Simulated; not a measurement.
## Ge (Fd-3m, 2 atoms in the cell): free strain along [001] against strain, fitted and tested on a withheld row

System: Ge (Fd-3m, 2 atoms in the cell), 2 Ge in the cell. From the study “Ge (Fd-3m, 2 atoms in the cell): modes against biaxial strain in the (001) plane”.

Method: DFT r2SCAN, scalar-relativistic, plane waves, PAW; PAW set soft_1. Settings shared by all rows: cutoff 500 eV, 12×12×12 k-mesh, Gaussian occupations, smearing width 0.02 eV. The PAW files were made for PBE; the program adapts parts of them to the functional of the run, but their partial waves stay those of PBE, an approximation that was not tested in this session. Only the zone centre was solved, so an instability at another wavevector cannot show here. The k mesh is shifted off Γ, so the gap on the mesh misses a band edge that lies there. The shift also lowers the symmetry that the program can use, which splits degenerate modes slightly; labels are left out.

Stress is positive in compression; energies are extrapolated to zero smearing, and E0 is that at rest; the edges not held and the atoms are relaxed in each cell; all runs use 12×12×12 k points and Gaussian smearing of 0.02 eV.

Results; the value marked ? is withheld:

```csv
strain (%),free strain along [001] (%)
-4,2.772
-3,2.080
-2,1.390
-1,0.699
0,0.000
1,-0.692
2,?
3,-2.100
4,-2.806
```

Choose a law, fit it, and give the withheld free strain along [001] (strain = 2 %).

**Law.** A free edge answers a strain in proportion at first, so a cubic holds the ratio and its change. In symbols, y = c0 + c1 x + c2 x² + c3 x³, both in %, with free strain along [001] in %.

**Fit.** Least squares on 8 rows gives c0 = 0.002739, c1 = -0.69575, c2 = -0.0012708 and c3 = -9.5319e-5.

```csv
strain (%),computed,fit,computed − fit
-4,2.772,2.7715,0.0005
-3,2.080,2.0811,-0.0011
-2,1.390,1.3899,0.0001
-1,0.699,0.6973,0.0017
0,0.000,0.0027,-0.0027
1,-0.692,-0.6944,0.0024
3,-2.100,-2.0985,-0.0015
4,-2.806,-2.8067,0.0007
```

At zero strain the ratio is −c1 = 0.696, which for a (001) plane of a cubic crystal is 2 C12/C11.

**Prediction.** At strain = 2 % the law predicts -1.3946 %. The computed value is -1.399 %, 0.0044 below the prediction (0.3 % of it). The row lies between fitted rows, so this is an interpolation. The miss is 2.8 times the rms residual of the fit, 0.0016.

Wall times in the study that this comes from, which may hold more runs than are used here (r2SCAN, Ge, 2 atoms, k-mesh 12×12×12, cutoff 500 eV), all on 4 threads of Arm Neoverse V2, shared host:

| run | runs | wall time |
| --- | --- | --- |
| cell relaxation | 10 | 6.1 to 35 s each |
| DFPT phonons | 9 | 38 s to 2.2 min each |

[Logs are printed without paths, hosts, clocks, repeated set-up lines and the standing remarks that a program may print on its own settings, such as how far it seeks lower states.]

[Hosts, paths, dates, database ids (printed as entryN), source tags and the programs' standing remarks are cut or masked in the printed files.]
